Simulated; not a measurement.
# Ca_Cs (0) in a 60-atom cell of CsCaF3 (Pm-3m), part 3 of 3

Aim: the structure, spin and electronic states of Ca_Cs in CsCaF3 (Pm-3m) with charge 0. The model is a cell of 60 host atoms with 1 Cs taken out and 1 Ca put in.

Plane-wave PAW DFT, PBEsol; relaxation and single points of a defect supercell.

So far. Step 3 (Single point): Under PBEsol at the first k-point of a 2×2×2 shifted mesh, the highest filled state is spin up, spread over 6 of 60 atoms, and the lowest empty one, 0.93 eV above it, is spin down, spread over 12 of 60 atoms.

### 4. A twin run

Level of this step: plane-wave PAW DFT, PBEsol; relaxation of a defect supercell at fixed charge, one choice changed.

The first relaxation is repeated from another random start, with a change in its input.

File q0_M1.try0/input.yaml:

```yaml
crystal:
  lattice:
    - [8.98746522, 4.49373261, 0.0]
    - [-8.98746522, 8.98746522, 0.0]
    - [0.0, 0.0, 8.98746522]
  atoms:
    - { symbol: Cs, position: [0.0, 0.0, 0.0] }
    - { symbol: Cs, position: [0.33333333, 0.33333333, 0.0] }
[... 27 atom lines left out ...]
    - { symbol: F, position: [0.66666667, 0.41666667, 0.5] }
[... 7 atom lines left out ...]
    - { symbol: F, position: [0.5, 0.5, 0.25] }
    - { symbol: F, position: [0.83333333, 0.83333333, 0.25] }
[... 1 atom line left out ...]
    - { symbol: F, position: [0.5, 0.75, 0.25] }
    - { symbol: F, position: [0.83333333, 0.58333333, 0.25] }
[... 5 atom lines left out ...]
    - { symbol: Ca, position: [0.66666667, 0.66666667, 0.5] }
[... 4 atom lines left out ...]
    - { symbol: F, position: [0.5, 0.5, 0.75] }
    - { symbol: F, position: [0.83333333, 0.83333333, 0.75] }
[... 1 atom line left out ...]
    - { symbol: F, position: [0.5, 0.75, 0.75] }
    - { symbol: F, position: [0.83333333, 0.58333333, 0.75] }
    - { symbol: F, position: [0.0, 0.75, 0.5] }
[... 1 atom line left out ...]
    - { symbol: F, position: [0.66666667, 0.91666667, 0.5] }
  host:
    repeats: [1, 2, 2]
    atoms:
      - { symbol: Cs, position: [0.0, 0.0, 0.0] }
      - { symbol: Cs, position: [0.33333333, 0.66666667, 0.0] }
      # ... 13 more atoms of the perfect host
basis:
  ecutwfc: 420
  xc_grid: 2
hamiltonian:
  xc: pbesol
kpoints:
  mp_grid: { grid: [1, 1, 1], shift: [0.25, 0.25, 0.25] }
magnetization:
  spin_polarized: true
  initial_magnetization: 1
scf:
  occupations: { method: fermi_dirac, width: 0.01 }
  max_iter: 100
output:
  forces: true
  charged_corrections:
    epsilon: 2.41
    static_epsilon: 9.75
    defect_position: [0.666667, 0.666667, 0.5]
relax:
  f_tol: 0.02
  max_steps: 40
  random_displacement: { amplitude: 0.05, seed: 3698 }
```

Command:

```bash
> dft run input.yaml --threads 4 --pin off --max-ram 7536MiB --backend cpu --events-out ev --progress --plain --runs-dir out
```

Numbers of over 12 decimals in the logs are rounded to 6 here.

Log:

```text
[...]
Crystal: 60 atoms, lattice volume = 1088.937 Å³
Basis set: ecut = 420 eV, 21293 PW (Γ), exchange–correlation on 144×180×128 points (8 copies of the dense FFT grid, shifted against one another)
Bands: 301, of which v1, the nominal top of the filled ones, is band 241 counted from 1 (240 counted from 0)
Symmetry: 1 space group operations
k-points: 1
[...]
Starting moments: Σ|m| = 1 μB on 60 of 60 sites
[...]
SCF iter   1: F=—  HF=-113767.922295 eV  |F-HF|=—  |Δ(HF+E_count)|=         —  Δρ=9.68e-2 (↑9.68e-2 ↓9.43e-2)  dr2=3.62e2  dr2_m=3.23e-1  M=1.000 μB ∫|m|=1.091 μB  β_m=1.00  ethr=3.10e-3  ⟨swp⟩=11.0  Hψ=3388  notcnv=0  defer=38
[...]
spin=Collinear: Kerker preconditioning applied to the charge; magnetization (m = ρ↑ − ρ↓) channel mixes plain (no charge-response kernel on spin).
SCF iter   2: F=—  HF=-113697.763645 eV  |F-HF|=—  |Δ(HF+E_count)|=         —  Δρ=2.70e-2 (↑2.70e-2 ↓2.64e-2)  dr2=4.65e1  dr2_m=3.43e-2  M=1.000 μB ∫|m|=1.059 μB  β_m=0.30  ethr=3.10e-3  ⟨swp⟩=4.0  Hψ=1432  notcnv=0  defer=107
[...]
SCF iter   6: F=—  HF=-113683.287860 eV  |F-HF|=—  |Δ(HF+E_count)|=   3.79e-2  Δρ=2.83e-3 (↑2.65e-3 ↓2.83e-3)  dr2=1.17e-1  dr2_m=2.41e-2  M=1.000 μB ∫|m|=1.014 μB  β_m=0.30  ethr=8.63e-5  ⟨swp⟩=3.5  Hψ=1162  notcnv=0  defer=110
[...]
spin-set hold released at iteration 6 (site moments contracting): the magnetisation degrees of freedom join the quasi-Newton model from the next iteration; the mixer history was flushed
SCF iter   7: F=—  HF=-113683.323151 eV  |F-HF|=—  |Δ(HF+E_count)|=   3.53e-2  Δρ=2.02e-3 (↑1.89e-3 ↓2.02e-3)  dr2=6.68e-2  dr2_m=1.21e-2  M=1.000 μB ∫|m|=1.014 μB  β_m=0.65  ethr=2.44e-5  ⟨swp⟩=3.0  Hψ=509  notcnv=0  defer=110
[...]
SCF iter  12: F=-113683.389940 eV  HF=-113683.389942 eV  |F-HF|=2.00e-6  |Δ(HF+E_count)|=   3.72e-6  Δρ=1.01e-5 (↑9.73e-6 ↓1.01e-5)  dr2=3.32e-6  dr2_m=9.54e-9  M=1.000 μB ∫|m|=1.016 μB  ethr=2.08e-9  ⟨swp⟩=3.5  Hψ=1573  notcnv=0
SCF 1 converged in 12 iterations: F = -113683.389940 eV  dr2 = 3.32e-6
[...]
relax step   1: F+E_penalty+E_count = -113683.38994028 eV  Δ(F+E_penalty+E_count) = +0.000e0 eV  max|allowed force component| = 8.013e-1 eV/Å  Δτ_max = 0.0000 Å  (12 SCF iters, dr2 threshold 1.00e-5 eV, accepted)
[...]
relax step   2: F+E_penalty+E_count = -113683.61844858 eV  Δ(F+E_penalty+E_count) = -2.285e-1 eV  max|allowed force component| = 3.035e-1 eV/Å  Δτ_max = 0.1989 Å  (7 SCF iters, dr2 threshold 4.01e-5 eV, accepted)
[...]
relax step   5: F+E_penalty+E_count = -113684.30133372 eV  Δ(F+E_penalty+E_count) = -2.256e-1 eV  max|allowed force component| = 2.941e-1 eV/Å  Δτ_max = 0.1980 Å  (7 SCF iters, dr2 threshold 1.00e-4 eV, accepted)
[...]
relax step  10: F+E_penalty+E_count = -113684.91424329 eV  Δ(F+E_penalty+E_count) = -1.589e-2 eV  max|allowed force component| = 3.397e-2 eV/Å  Δτ_max = 0.1506 Å  (8 SCF iters, dr2 threshold 2.84e-6 eV, accepted)
[...]
relax step  12: F+E_penalty+E_count = -113684.91726051 eV  Δ(F+E_penalty+E_count) = -1.447e-4 eV  max|allowed force component| = 1.606e-2 eV/Å  Δτ_max = 0.0260 Å  (8 SCF iters, accepted)
NSCF: frozen V_eff on 1 k-points
[...]
SCF converged after 8 iterations
Magnetization: 1.0000 μB (241.0000 up, 240.0000 down)
Absolute magnetization: 1.0161 μB (∫|ρ↑−ρ↓|, with the PAW one-centre terms)
[...]
Per-site moments (μB) at R_I (Å): [(0.000585376, 1.264447), (0.000639988, 1.263086), (0.000123423, 1.259009), [... 57 left out ...]
Free energy (F): -113684.917261 eV
[...]
Internal energy: -113684.917261 eV  (E = F + TS)
E sigma→0 (E₀):  -113684.917261 eV
Fermi energy:    9.188441 eV
[...]
--- Forces (eV/Å), atoms counted from 1 ---
  atom   1  Cs    -0.00014560     0.00113423     0.00313213
  atom   2  Cs    -0.00414828     0.00169937    -0.00016654
  [... 27 atoms left out ...]
  atom  30  F      0.00268587    -0.00255298    -0.00113758
  [... 7 atoms left out ...]
  atom  38  F     -0.00236807     0.00314099     0.00408054
  atom  39  F     -0.00007463     0.00156024    -0.00285559
  [... 2 atoms left out ...]
  atom  42  F     -0.00155303    -0.00304426     0.00094880
  [... 5 atoms left out ...]
  atom  48  Ca     0.01288626     0.01605948     0.00718405
  [... 4 atoms left out ...]
  atom  53  F      0.00112466    -0.00021878    -0.00199875
  atom  54  F     -0.00351772    -0.00215680    -0.00386006
  [... 2 atoms left out ...]
  atom  57  F     -0.00152144    -0.00227087     0.00071104
  atom  58  F      0.00058786     0.00295867     0.00098464
  [... 1 atom left out ...]
  atom  60  F     -0.00637725     0.00161465    -0.00409795
  max |Σ_I F_I| component: 2.84e-5 eV/Å
--- Band table (eV) ---
[...]
--- The result so far, ahead of a search for a lower minimum behind the relaxation; the run's own can be another ---
--- Relaxed structure (12 steps of the walk, 12 accepted, 0 SCFs on fresh bases) ---
  F+E_penalty+E_count = -113684.91726051 eV   max|allowed force component| = 1.606e-2 eV/Å
  atoms:
    - { symbol: Cs, position: [0.004017, -0.000539, 0.000220] }
    - { symbol: Cs, position: [0.336014, 0.330350, 0.000244] }
    [... 27 atoms left out ...]
    - { symbol: F, position: [0.662628, 0.391791, 0.500282] }
    [... 7 atoms left out ...]
    - { symbol: F, position: [0.490587, 0.494460, 0.240479] }
    - { symbol: F, position: [0.836110, 0.839375, 0.240263] }
    [... 2 atoms left out ...]
    - { symbol: F, position: [0.848611, 0.575297, 0.225466] }
    [... 5 atoms left out ...]
    - { symbol: Ca, position: [0.597756, 0.700299, 0.499909] }
    [... 4 atoms left out ...]
    - { symbol: F, position: [0.490773, 0.494618, 0.759935] }
    - { symbol: F, position: [0.836762, 0.839879, 0.761229] }
    [... 2 atoms left out ...]
    - { symbol: F, position: [0.848709, 0.575332, 0.775047] }
    - { symbol: F, position: [0.024958, 0.760461, 0.500327] }
    [... 1 atom left out ...]
    - { symbol: F, position: [0.666247, 0.889805, 0.500374] }
    [... 60 atoms left out ...]
```

It took 6.9 min on 4 threads of Arm Neoverse V2, shared host; peak memory 3.3 GiB.

The change under test: free moment. Keys that steer the run, such as step limits, occupations and the start, can differ too, as the input shows.

Step by step:

```tsv
step	energy less that of the first step (eV)	largest force component (eV/Å)
1	0.0000	0.8013
2	-0.2285	0.3035
3	-0.4593	0.3040
4	-0.6858	0.4363
5	-0.9114	0.2941
6	-1.1365	0.5032
7	-1.4252	0.3334
8	-1.4649	0.4801
9	-1.5084	0.1600
10	-1.5243	0.0340
11	-1.5272	0.0119
12	-1.5273	0.0161
```

The atoms that moved most (Å, from the sites as typed, ahead of the random displacement, the mean shift of all atoms taken out):

```tsv
atom	dx	dy	dz	length
Ca48	-0.923	-0.002	-0.003	0.923
F56	0.223	0.004	-0.263	0.345
F41	0.221	0.003	0.260	0.341
F59	0.224	0.254	-0.001	0.338
F60	0.236	-0.238	0.001	0.335
F57	0.209	0.003	0.223	0.305
F42	0.208	0.002	-0.223	0.305
F30	0.186	-0.236	0.000	0.301
```

With the change (free moment) the relaxation ends 0.000 eV above the first, level with it.

From the caveats of place-levels on the PBEsol run of this state at a 2×2×2 shifted mesh, each cut to its opening words:

- charge 0 (1 μB): the far atoms show a dipole or second moment of the defect's charge, for which the correction takes or leaves out 0.072 eV: further moments aren't read, and [...]

The relaxation ends 25 meV an atom lower than the displaced start, with a largest force component of 0.016 eV/Å.

### 5. What came out

- charge: 0
- total moment: 1.00 μB, locked in the input
- energy gained in the first finished relaxation of this state as set up: 1.48 eV, from the randomly displaced start
- largest displacement from the ideal sites: 0.92 Å
- neighbours of Ca48: F 2.27, F 2.27, F 2.28, F 2.29, F 3.41, F 3.41, F 3.41, F 3.41 Å
- move of Ca48 off its site: 0.92 Å
- highest filled state at the first k-point: spin up, spread over 6 of 60 atoms
- lowest empty state at the first k-point: 0.93 eV above it, spin down, spread over 12 of 60 atoms
- largest contact hyperfine coupling: -224 MHz (43Ca, Ca48)

**Reading.** At charge 0 the cell relaxes by 1.48 eV from its start (a figure that depends in part on that start) in its first finished relaxation; after the last one (PBEsol) atoms stand up to 0.92 Å from the ideal sites; at the first k-point the highest filled state is spread over 6 of 60 atoms and the lowest empty one lies 0.93 eV above it. place-levels (PBEsol) holds charge 0 at 1 μB, and puts (+1/0) at 6.48 eV above the valence top, with a gap of 7.10 eV. The energy fell by 1.480 eV from the randomly displaced start; against the sites as typed, Ca48 ends farthest off, by 0.92 Å, once the mean shift is taken out. Ca48 ends 0.92 Å from where it was put, so the defect's name tells the start alone. With the change (free moment) the relaxation ends 0.000 eV above the first, level with it. Keep in mind: the images are only 9.0 Å apart; PBEsol makes the gap too small and tends to spread out bound carriers; spin–orbit coupling, which can matter with heavy atoms, is left out.

[Logs are printed without paths, hosts, clocks, repeated set-up lines and the standing remarks that a program may print on its own settings, such as how far it seeks lower states.]

[Hosts, paths, dates, database ids (printed as entryN), source tags and the programs' standing remarks are cut or masked in the printed files.]

[A defect's name tells the site on which it was built; relaxed atoms can leave that site.]

[For some hosts the program warned that the k-mesh of the response run may be too coarse for force constants and the static dielectric constant; such warnings are not shown here.]
